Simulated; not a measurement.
Rows from a G0W0 calculation on CsSnBr3 (Pm-3m) (G0W0 on LDA, plane waves, PAW; 4×4×4 mesh, 1091 empty bands, screening to 180 eV), in eV. Spin-orbit coupling is left out.

```csv
row,k,band,start,Σx,Σc at the solution,Vxc
A,"(-0.500, -0.500, -0.500)",v2,1.762,-19.572,2.569,-16.037
B,"(-0.500, -0.500, -0.500)",v1,4.129,-18.097,0.059,-17.717
C,"(-0.500, -0.500, -0.500)",c1,4.559,-8.020,-3.654,-12.022
```

Work out each quasiparticle level and how far it moved.

The quasiparticle equation reads E = start + Σx + Σc(E) − Vxc.

```csv
row,E (eV),shift (eV)
A,0.796,−0.965
B,3.809,−0.320
C,4.907,+0.349
```

The gap over the computed points goes from 0.43 eV to 1.10 eV.

Limits: not at the basis limit; mesh may overstate the screening; no spin-orbit coupling; coarse k mesh.

Measured cost: 36 s on 1 × NVIDIA H100 80GB HBM3 (shared by up to 6 runs) with 3 threads of AMD EPYC 7R13 (Zen 3), shared host (G0W0, LDA, CsSnBr3, 5 atoms, k-mesh 4×4×4, cutoff 420 eV, 1091 empty bands, screening cutoff 180 eV, contour deformation).

[Paths, hosts, dates, memory and timing lines, banners, echoed tables and standing remarks are left out of the program output.]

[Logs are printed without paths, hosts, clocks, repeated set-up lines and the standing remarks that a program may print on its own settings, such as how far it seeks lower states.]

[Runs of the session that timed out or met a known fault of the program may be left out.]

[Cells called generated may have been cut or substituted from an entry of the Crystallography Open Database or the Materials Project.]

[Hosts, paths, dates, database ids (printed as entryN), source tags and the programs' standing remarks are cut or masked in the printed files.]
